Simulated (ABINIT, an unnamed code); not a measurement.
## How the form of the self-energy moves the gap of TlBr (Fm-3m)

Wanted: the gap of TlBr (Fm-3m) under several approximations, with cost.

Calculated with ABINIT 10.8.3; LDA and many-body steps on it, plane waves.

### Step 1. Starting point

Symmetry: Fm-3m, No. 225, cubic system. Conventional cell: a = 6.684 Å, b = 6.684 Å, c = 6.684 Å, α = 90.00°, β = 90.00°, γ = 90.00°. Nearest to Tl lie 6 Br at 3.34 Å. Nearest to Br lie 6 Tl at 3.34 Å. Farther neighbours and most contacts between anions are not listed.

The cell and positions are those that the Materials Project relaxed with its own functionals (PBE, PBE+U or r2SCAN), kept fixed. This is not the form that TlBr usually takes at ambient conditions. Spin-orbit coupling is left out unless a step names it.

### Step 2. Empty states on the mesh, 4×4×4 mesh, 240 bands

This step: ABINIT 10.8.3; DFT, LDA, plane waves, norm-conserving pseudopotentials.

The sums over transitions need many empty states on a uniform mesh; this step solves for them.

run.abi

```
acell 3*1.0 Angstrom
rprim 
  0.000000000000 3.342041763500 3.342041763500
  3.342041763500 -0.000000000000 3.342041763500
  3.342041763500 3.342041763500 0.000000000000
ntypat 2
znucl 81 35
natom 2
typat 1 2
xred 
  0.000000000000 0.000000000000 0.000000000000
  0.500000000000 0.500000000000 0.500000000000
pp_dirpath "pseudos"
pseudos "Tl.upf, Br.upf"
ecut 27
ngkpt 4 4 4
nshiftk 1
shiftk 0 0 0
kptopt 1
chksymbreak 0
irdden 1
istwfk *1
nband 240
prtvol 0
optdriver 6
gwr_task "HDIAGO"
paral_kgb 0
occopt 1
indata_prefix "in"
outdata_prefix "out"
tmpdata_prefix "tmp"
```

The run is started by

```
$ OMP_NUM_THREADS=1 mpirun -n 4 abinit run.abi > log
```

What it wrote:

```text
.Version 10.8.3 of ABINIT. v10.8.2 released Aug 2026.

 Symmetries : space group Fm -3 m (#225); Bravais cF (face-center cubic)
[... echo of the input left out ...]
== DATASET  1 ==================================================================
-   mpi_nproc: 4, omp_nthreads: 1 (-1 if OMP is not activated)

--- !DatasetInfo
iteration_state: {dtset: 1, }
dimensions: {natom: 2, nkpt: 8, mband: 240, nsppol: 1, nspinor: 1, nspden: 1, mpw: 3389, }
cutoff_energies: {ecut:  27.0, pawecutdg:  -1.0, }
[...]
Direct band gap semiconductor
 Fundamental gap:     1.960 (eV)
   VBM:     0.887 (eV) at k: [ 5.0000E-01,  0.0000E+00,  0.0000E+00]
   CBM:     2.847 (eV) at k: [ 5.0000E-01,  0.0000E+00,  0.0000E+00]
 Direct gap:         1.960 (eV) at k: [ 5.0000E-01,  0.0000E+00,  0.0000E+00]

== END DATASET(S) ==============================================================
================================================================================

 -outvars: echo values of variables after computation  --------
           etotal      0.0000000000E+00
            nband         240
             nkpt           8
          spgroup         225
 [... the other variables as echoed above ...]

 Calculation completed.
```

Wall time 95 s (4 MPI ranks of Arm Neoverse N1, shared host); peak memory 2.7 GiB; 6.3 min of CPU time.

Numbers from this step:

```
gap                                                           : 1.960 eV
k of the valence top                                          : 0.5, 0, 0
k of the conduction bottom                                    : 0.5, 0, 0
least direct gap                                              : 1.960 eV
k points computed                                             : 8
lowest point of the top converged band, above the valence top : 113.2407 eV
```

On this mesh the gap is 1.960 eV.

The density comes from a self-consistent run that is not shown.

### Step 3. Screening, 4×4×4 mesh, 100 bands, screening to 141.5 eV

The RPA dielectric matrix is built and inverted for each q.

This step: RPA screening on LDA, plane waves, norm-conserving pseudopotentials.

Changes to run.abi since step 2:

```diff
@@ -20,10 +20,11 @@
 chksymbreak 0
-irdden 1
 istwfk *1
-nband 240
-prtvol 0
-optdriver 6
-gwr_task "HDIAGO"
-paral_kgb 0
 occopt 1
+irdwfk 1
+optdriver 3
+nband 100
+ecuteps 5.2
+inclvkb 2
+awtr 1
+symchi 1
 indata_prefix "in"
```

What it wrote:

```text
.Version 10.8.3 of ABINIT. v10.8.2 released Aug 2026.

 Symmetries : space group Fm -3 m (#225); Bravais cF (face-center cubic)
[... echo of the input left out ...]
== DATASET  1 ==================================================================
-   mpi_nproc: 4, omp_nthreads: 1 (-1 if OMP is not activated)

--- !DatasetInfo
iteration_state: {dtset: 1, }
dimensions: {natom: 2, nkpt: 8, mband: 100, nsppol: 1, nspinor: 1, nspden: 1, mpw: 3389, }
cutoff_energies: {ecut:  27.0, pawecutdg:  -1.0, }
electrons: {nelect:   2.00000000E+01, charge:   0.00000000E+00, occopt:   1.00000000E+00, tsmear:   1.00000000E-02, }

 SCREENING: Calculation of the susceptibility and dielectric matrices

 Based on a program developped by R.W. Godby, V. Olevano, G. Onida, and L. Reining.
 Incorporated in ABINIT by V. Olevano, G.-M. Rignanese, and M. Torrent.
.Using double precision arithmetic ; gwpc =  8

[... cell and pseudopotentials left out ...]
--------------------------------------------------------------------------------

 ==== K-mesh for the wavefunctions ====
 Number of points in the irreducible wedge :     8
[... list of points left out ...]
 Together with 48 symmetry operations and time-reversal symmetry
 yields    64 points in the full Brillouin Zone.

 ==== Q-mesh for the screening function ====
 Number of points in the irreducible wedge :     8
[... list of points left out ...]
 Together with 48 symmetry operations and time-reversal symmetry
 yields    64 points in the full Brillouin Zone.

 setmesh: FFT mesh size selected  =    30x   30x   30
          total number of points  =        27000

 vcoul_init : cutoff-mode = AUXILIARY_FUNCTION
 q-points for optical limit:   1
     1)      0.000010    0.000020    0.000030

- screening: taking advantage of time-reversal symmetry
- Maximum band index for partially occupied states nbvw = 10
- Remaining bands to be divided among processors   nbcw = 90
- Number of bands treated by each node ~22

 Number of electrons calculated from density =   20.0000; Expected =   20.0000
 average of density, n =  0.039698
 r_s =    1.8185
 omega_plasma =   19.2194 [eV]

 calculating chi0 at frequencies [eV] :
  1    0.000000E+00    0.000000E+00
  2    0.000000E+00    1.921939E+01

--------------------------------------------------------------------------------
  q-point number  1        q = ( 0.000000, 0.000000, 0.000000) [r.l.u.]
--------------------------------------------------------------------------------
[... chi0 elements left out ...]
 For q-point:  0.000010 0.000020 0.000030
  dielectric constant =   5.1709
  dielectric constant without local fields =   6.2737

  Average fulfillment of the sum rule on Im[epsilon] for q-point    1 :     87.34  [%]
[... wings left out ...]
  q-point number  2        q = ( 0.250000, 0.000000, 0.000000) [r.l.u.]
--------------------------------------------------------------------------------
[... chi0 elements left out ...]
  Average fulfillment of the sum rule on Im[epsilon] for q-point    2 :    114.53  [%]

 [... 6 further q-points ...]
```

Wall time 52 s (4 MPI ranks); peak memory 0.86 GiB; 3.5 min of CPU time.

Numbers from this step:

| Item | Value |
| --- | --- |
| ε∞ with local fields, on this mesh, along the program's q direction | 5.171 |
| the same without local fields | 6.274 |
| plasma frequency | 19.22 eV |
| plane waves in the screening matrix | 283 |

Local fields lower ε∞ by 18 %.

### Step 4. G0W0, Godby-Needs plasmon pole

The self-energy is evaluated for the states that the input lists, and the levels follow from it, in one-shot runs by the linearised quasiparticle equation.

This step: G0W0 on LDA, plane waves, norm-conserving pseudopotentials.

Changes to run.abi since step 3:

```diff
@@ -23,8 +23,17 @@
 irdwfk 1
-optdriver 3
+optdriver 4
 nband 100
+gwcalctyp 0
+ecutsigx 27
+symsigma 1
+nkptgw 2
+kptgw 
+  0.5000000000 0.0000000000 0.0000000000
+  0.0000000000 0.0000000000 0.0000000000
+bdgw 
+  8 13
+  8 13
 ecuteps 5.2
-inclvkb 2
-awtr 1
-symchi 1
+irdscr 1
+ppmodel 1
 indata_prefix "in"
```

What it wrote:

```text
.Version 10.8.3 of ABINIT. v10.8.2 released Aug 2026.

 Symmetries : space group Fm -3 m (#225); Bravais cF (face-center cubic)
[... echo of the input left out ...]
== DATASET  1 ==================================================================
-   mpi_nproc: 4, omp_nthreads: 1 (-1 if OMP is not activated)

--- !DatasetInfo
iteration_state: {dtset: 1, }
dimensions: {natom: 2, nkpt: 8, mband: 100, nsppol: 1, nspinor: 1, nspden: 1, mpw: 3389, }
cutoff_energies: {ecut:  27.0, pawecutdg:  -1.0, }
electrons: {nelect:   2.00000000E+01, charge:   0.00000000E+00, occopt:   1.00000000E+00, tsmear:   1.00000000E-02, }

 SIGMA: Calculation of the GW corrections

 Based on a program developped by R.W. Godby, V. Olevano, G. Onida, and L. Reining.
 Incorporated in ABINIT by V. Olevano, G.-M. Rignanese, and M. Torrent.
.Using double precision arithmetic ; gwpc =  8

[... cell and pseudopotentials left out ...]
--------------------------------------------------------------------------------

 ==== K-mesh for the wavefunctions ====
 Number of points in the irreducible wedge :     8
[... list of points left out ...]
 Together with 48 symmetry operations and time-reversal symmetry
 yields    64 points in the full Brillouin Zone.

 ==== Q-mesh for screening function ====
 Number of points in the irreducible wedge :     8
[... list of points left out ...]
 Together with 48 symmetry operations and time-reversal symmetry
 yields    64 points in the full Brillouin Zone.

 vcoul_init : cutoff-mode = AUXILIARY_FUNCTION
 q-points for optical limit:   1
     1)      0.000010    0.000020    0.000030
 setmesh: FFT mesh size selected  =    45x   45x   45
          total number of points  =        91125

 Number of electrons calculated from density =   20.0000; Expected =   20.0000
 average of density, n =  0.039698
 r_s =    1.8185
 omega_plasma =   19.2194 [eV]

 === KS Band Gaps ===
  >>>> For spin  1
   Minimum direct gap =   1.9599 [eV], located at k-point      :   0.5000  0.0000  0.0000
   Fundamental gap    =   1.9599 [eV], Top of valence bands at :   0.5000  0.0000  0.0000
                                       Bottom of conduction at :   0.5000  0.0000  0.0000
 SIGMA fundamental parameters:
 PLASMON POLE MODEL  1
 number of plane-waves for SigmaX                 3383
 number of plane-waves for SigmaC and W            283
 number of plane-waves for wavefunctions          3383
 number of bands                                   100
 number of independent spin polarizations            1
 number of spinorial components                      1
 number of k-points in IBZ                           8
 number of q-points in IBZ                           8
 number of symmetry operations                      48
 number of k-points in BZ                           64
 number of q-points in BZ                           64
 number of frequencies for dSigma/dE                 9
 frequency step for dSigma/dE [eV]                0.25
 number of omega for Sigma on real axis              0
 max omega for Sigma on real axis  [eV]           0.00
 zcut for avoiding poles [eV]                     0.10

 EPSILON^-1 parameters (SCR file):
 dimension of the eps^-1 matrix on file            283
 dimension of the eps^-1 matrix used               283
 number of plane-waves for wavefunctions          3383
 number of bands                                   100
 number of q-points in IBZ                           8
 number of frequencies                               2
 number of real frequencies                          1
 number of imag frequencies                          1

 matrix elements of self-energy operator (all in [eV])

 Perturbative Calculation

--- !SelfEnergy_ee
iteration_state: {dtset: 1, }
kpoint     : [   0.500,    0.000,    0.000, ]
spin       : 1
KS_gap     :    1.960
QP_gap     :    3.291
Delta_QP_KS:    1.331
data: !SigmaeeData |
     Band     E0 <VxcDFT>   SigX SigC(E0)      Z dSigC/dE  Sig(E)    E-E0       E
        8  -0.517 -12.650 -16.233   2.548   0.777  -0.288 -13.454  -0.804  -1.321
        9  -0.517 -12.650 -16.233   2.548   0.777  -0.288 -13.454  -0.804  -1.321
       10   0.887 -13.283 -15.695   1.365   0.792  -0.262 -14.113  -0.829   0.057
       11   2.847  -8.207  -4.925  -2.673   0.824  -0.214  -7.705   0.502   3.348
       12   4.904  -9.237  -5.683  -2.786   0.817  -0.224  -8.610   0.628   5.531
       13   4.904  -9.237  -5.683  -2.786   0.817  -0.224  -8.610   0.628   5.531

--- !SelfEnergy_ee
iteration_state: {dtset: 1, }
kpoint     : [   0.000,    0.000,    0.000, ]
spin       : 1
KS_gap     :    7.607
QP_gap     :    9.197
Delta_QP_KS:    1.589
data: !SigmaeeData |
     Band     E0 <VxcDFT>   SigX SigC(E0)      Z dSigC/dE  Sig(E)    E-E0       E
[...]
11   6.931 -10.130  -6.056  -3.198   0.801  -0.248  -9.429   0.702   7.633
       12   6.931 -10.130  -6.056  -3.198   0.801  -0.248  -9.429   0.702   7.633
       13   6.931 -10.130  -6.056  -3.198   0.801  -0.248  -9.429   0.702   7.633

== END DATASET(S) ==============================================================
================================================================================

 -outvars: echo values of variables after computation  --------
           etotal      0.0000000000E+00
            nband         100
             nkpt           8
          spgroup         225
 [... the other variables as echoed above ...]

 Calculation completed.
```

Run time: 26 s. Hardware: 4 MPI ranks; peak memory 0.93 GiB; 1.7 min of CPU time.

Numbers from this step:

- G0W0 gap on the points computed: 3.291 eV
- starting gap on the mesh: 1.960 eV
- k of the valence top: 0.5, 0, 0
- k of the conduction bottom: 0.5, 0, 0
- Z at the valence top: 0.792
- Z at the conduction bottom: 0.824
- least direct G0W0 gap on the computed points: 3.291 eV

The gap on the mesh goes from 1.96 eV to 3.29 eV, a correction of +1.33 eV.

### Step 5. G0W0, von der Linden-Horsch plasmon pole

Changes to run.abi since step 4:

```diff
@@ -37,3 +37,3 @@
 irdscr 1
-ppmodel 1
+ppmodel 3
 indata_prefix "in"
```

What it wrote:

```text
.Version 10.8.3 of ABINIT. v10.8.2 released Aug 2026.

 Symmetries : space group Fm -3 m (#225); Bravais cF (face-center cubic)
[... echo of the input left out ...]
== DATASET  1 ==================================================================
-   mpi_nproc: 4, omp_nthreads: 1 (-1 if OMP is not activated)

--- !DatasetInfo
iteration_state: {dtset: 1, }
dimensions: {natom: 2, nkpt: 8, mband: 100, nsppol: 1, nspinor: 1, nspden: 1, mpw: 3389, }
cutoff_energies: {ecut:  27.0, pawecutdg:  -1.0, }
electrons: {nelect:   2.00000000E+01, charge:   0.00000000E+00, occopt:   1.00000000E+00, tsmear:   1.00000000E-02, }

 SIGMA: Calculation of the GW corrections

 Based on a program developped by R.W. Godby, V. Olevano, G. Onida, and L. Reining.
 Incorporated in ABINIT by V. Olevano, G.-M. Rignanese, and M. Torrent.
.Using double precision arithmetic ; gwpc =  8

[... cell and pseudopotentials left out ...]
--------------------------------------------------------------------------------

 ==== K-mesh for the wavefunctions ====
 Number of points in the irreducible wedge :     8
[... list of points left out ...]
 Together with 48 symmetry operations and time-reversal symmetry
 yields    64 points in the full Brillouin Zone.

 ==== Q-mesh for screening function ====
 Number of points in the irreducible wedge :     8
[... list of points left out ...]
 Together with 48 symmetry operations and time-reversal symmetry
 yields    64 points in the full Brillouin Zone.

 vcoul_init : cutoff-mode = AUXILIARY_FUNCTION
 q-points for optical limit:   1
     1)      0.000010    0.000020    0.000030
 setmesh: FFT mesh size selected  =    45x   45x   45
          total number of points  =        91125

 Number of electrons calculated from density =   20.0000; Expected =   20.0000
[...]
number of omega for Sigma on real axis              0
 max omega for Sigma on real axis  [eV]           0.00
 zcut for avoiding poles [eV]                     0.10

 EPSILON^-1 parameters (SCR file):
 dimension of the eps^-1 matrix on file            283
 dimension of the eps^-1 matrix used               283
 number of plane-waves for wavefunctions          3383
 number of bands                                   100
 number of q-points in IBZ                           8
 number of frequencies                               2
 number of real frequencies                          1
 number of imag frequencies                          1

 matrix elements of self-energy operator (all in [eV])

 Perturbative Calculation

--- !SelfEnergy_ee
iteration_state: {dtset: 1, }
kpoint     : [   0.500,    0.000,    0.000, ]
spin       : 1
KS_gap     :    1.960
QP_gap     :    3.343
Delta_QP_KS:    1.384
data: !SigmaeeData |
     Band     E0 <VxcDFT>   SigX SigC(E0)      Z dSigC/dE  Sig(E)    E-E0       E
        8  -0.517 -12.650 -16.233   2.223   0.847  -0.181 -13.802  -1.152  -1.669
        9  -0.517 -12.650 -16.233   2.223   0.847  -0.181 -13.802  -1.152  -1.669
       10   0.887 -13.283 -15.695   1.066   0.854  -0.172 -14.432  -1.149  -0.262
[...]
--- !SelfEnergy_ee
iteration_state: {dtset: 1, }
kpoint     : [   0.000,    0.000,    0.000, ]
spin       : 1
KS_gap     :    7.607
QP_gap     :    9.472
Delta_QP_KS:    1.865
data: !SigmaeeData |
     Band     E0 <VxcDFT>   SigX SigC(E0)      Z dSigC/dE  Sig(E)    E-E0       E
[...]
12   6.931 -10.130  -6.056  -3.381   0.872  -0.147  -9.526   0.604   7.535
       13   6.931 -10.130  -6.056  -3.381   0.872  -0.147  -9.526   0.604   7.535

== END DATASET(S) ==============================================================
================================================================================

 -outvars: echo values of variables after computation  --------
           etotal      0.0000000000E+00
            nband         100
             nkpt           8
          spgroup         225
 [... the other variables as echoed above ...]

 Calculation completed.
```

Elapsed: 12 s, on 4 MPI ranks; peak memory 0.87 GiB; 49 s of CPU time.

This step gave:

- G0W0 gap on the points computed: 3.343 eV
- starting gap on the mesh: 1.960 eV
- k of the valence top: 0.5, 0, 0
- k of the conduction bottom: 0.5, 0, 0
- Z at the valence top: 0.854
- Z at the conduction bottom: 0.883
- least direct G0W0 gap on the computed points: 3.343 eV

Against G0W0 in ABINIT (4×4×4 mesh, 100 bands, screening to 141.5 eV, Godby-Needs plasmon pole), the gap moves by +0.052 eV.

### Step 6. G0W0, Hybertsen-Louie plasmon pole

Changes to run.abi since step 5:

```diff
@@ -37,3 +37,3 @@
 irdscr 1
-ppmodel 3
+ppmodel 2
 indata_prefix "in"
```

What it wrote:

```text
.Version 10.8.3 of ABINIT. v10.8.2 released Aug 2026.

 Symmetries : space group Fm -3 m (#225); Bravais cF (face-center cubic)
[... echo of the input left out ...]
== DATASET  1 ==================================================================
-   mpi_nproc: 4, omp_nthreads: 1 (-1 if OMP is not activated)

--- !DatasetInfo
iteration_state: {dtset: 1, }
dimensions: {natom: 2, nkpt: 8, mband: 100, nsppol: 1, nspinor: 1, nspden: 1, mpw: 3389, }
cutoff_energies: {ecut:  27.0, pawecutdg:  -1.0, }
[...]
Band     E0 <VxcDFT>   SigX SigC(E0)      Z dSigC/dE  Sig(E)    E-E0       E
[...]
12   6.931 -10.130  -6.056  -3.374   0.840  -0.190  -9.542   0.588   7.519
       13   6.931 -10.130  -6.056  -3.374   0.840  -0.190  -9.542   0.588   7.519

== END DATASET(S) ==============================================================
================================================================================

 -outvars: echo values of variables after computation  --------
           etotal      0.0000000000E+00
            nband         100
             nkpt           8
          spgroup         225
 [... the other variables as echoed above ...]

 Calculation completed.
```

It took 25 s on 4 MPI ranks; peak memory 0.91 GiB; 1.7 min of CPU time.

This step gave:

* G0W0 gap on the points computed: 3.352 eV
* starting gap on the mesh: 1.960 eV
* k of the valence top: 0.5, 0, 0
* k of the conduction bottom: 0.5, 0, 0
* least direct G0W0 gap on the computed points: 3.352 eV

Against G0W0 in ABINIT (4×4×4 mesh, 100 bands, screening to 141.5 eV, Godby-Needs plasmon pole), the gap moves by +0.061 eV.

(Continued in part 2 of 2.)

[Paths, hosts, dates, memory and timing lines, banners, echoed tables and standing remarks are left out of the program output.]

[Logs are printed without paths, hosts, clocks, repeated set-up lines and the standing remarks that a program may print on its own settings, such as how far it seeks lower states.]

[Runs of the session that timed out or met a known fault of the program may be left out.]

[Hosts, paths, dates, database ids (printed as entryN), source tags and the programs' standing remarks are cut or masked in the printed files.]

[G0W0 gaps are taken among the corrected bands and points alone; a level outside them can change the order at an edge.]

[Where the unnamed code stands beside ABINIT at settings called matched, ABINIT's density can come from a denser mesh and the files from another edition; pairs whose starting gaps differed by over 0.03 eV were left out, so agreement reads better than it is.]
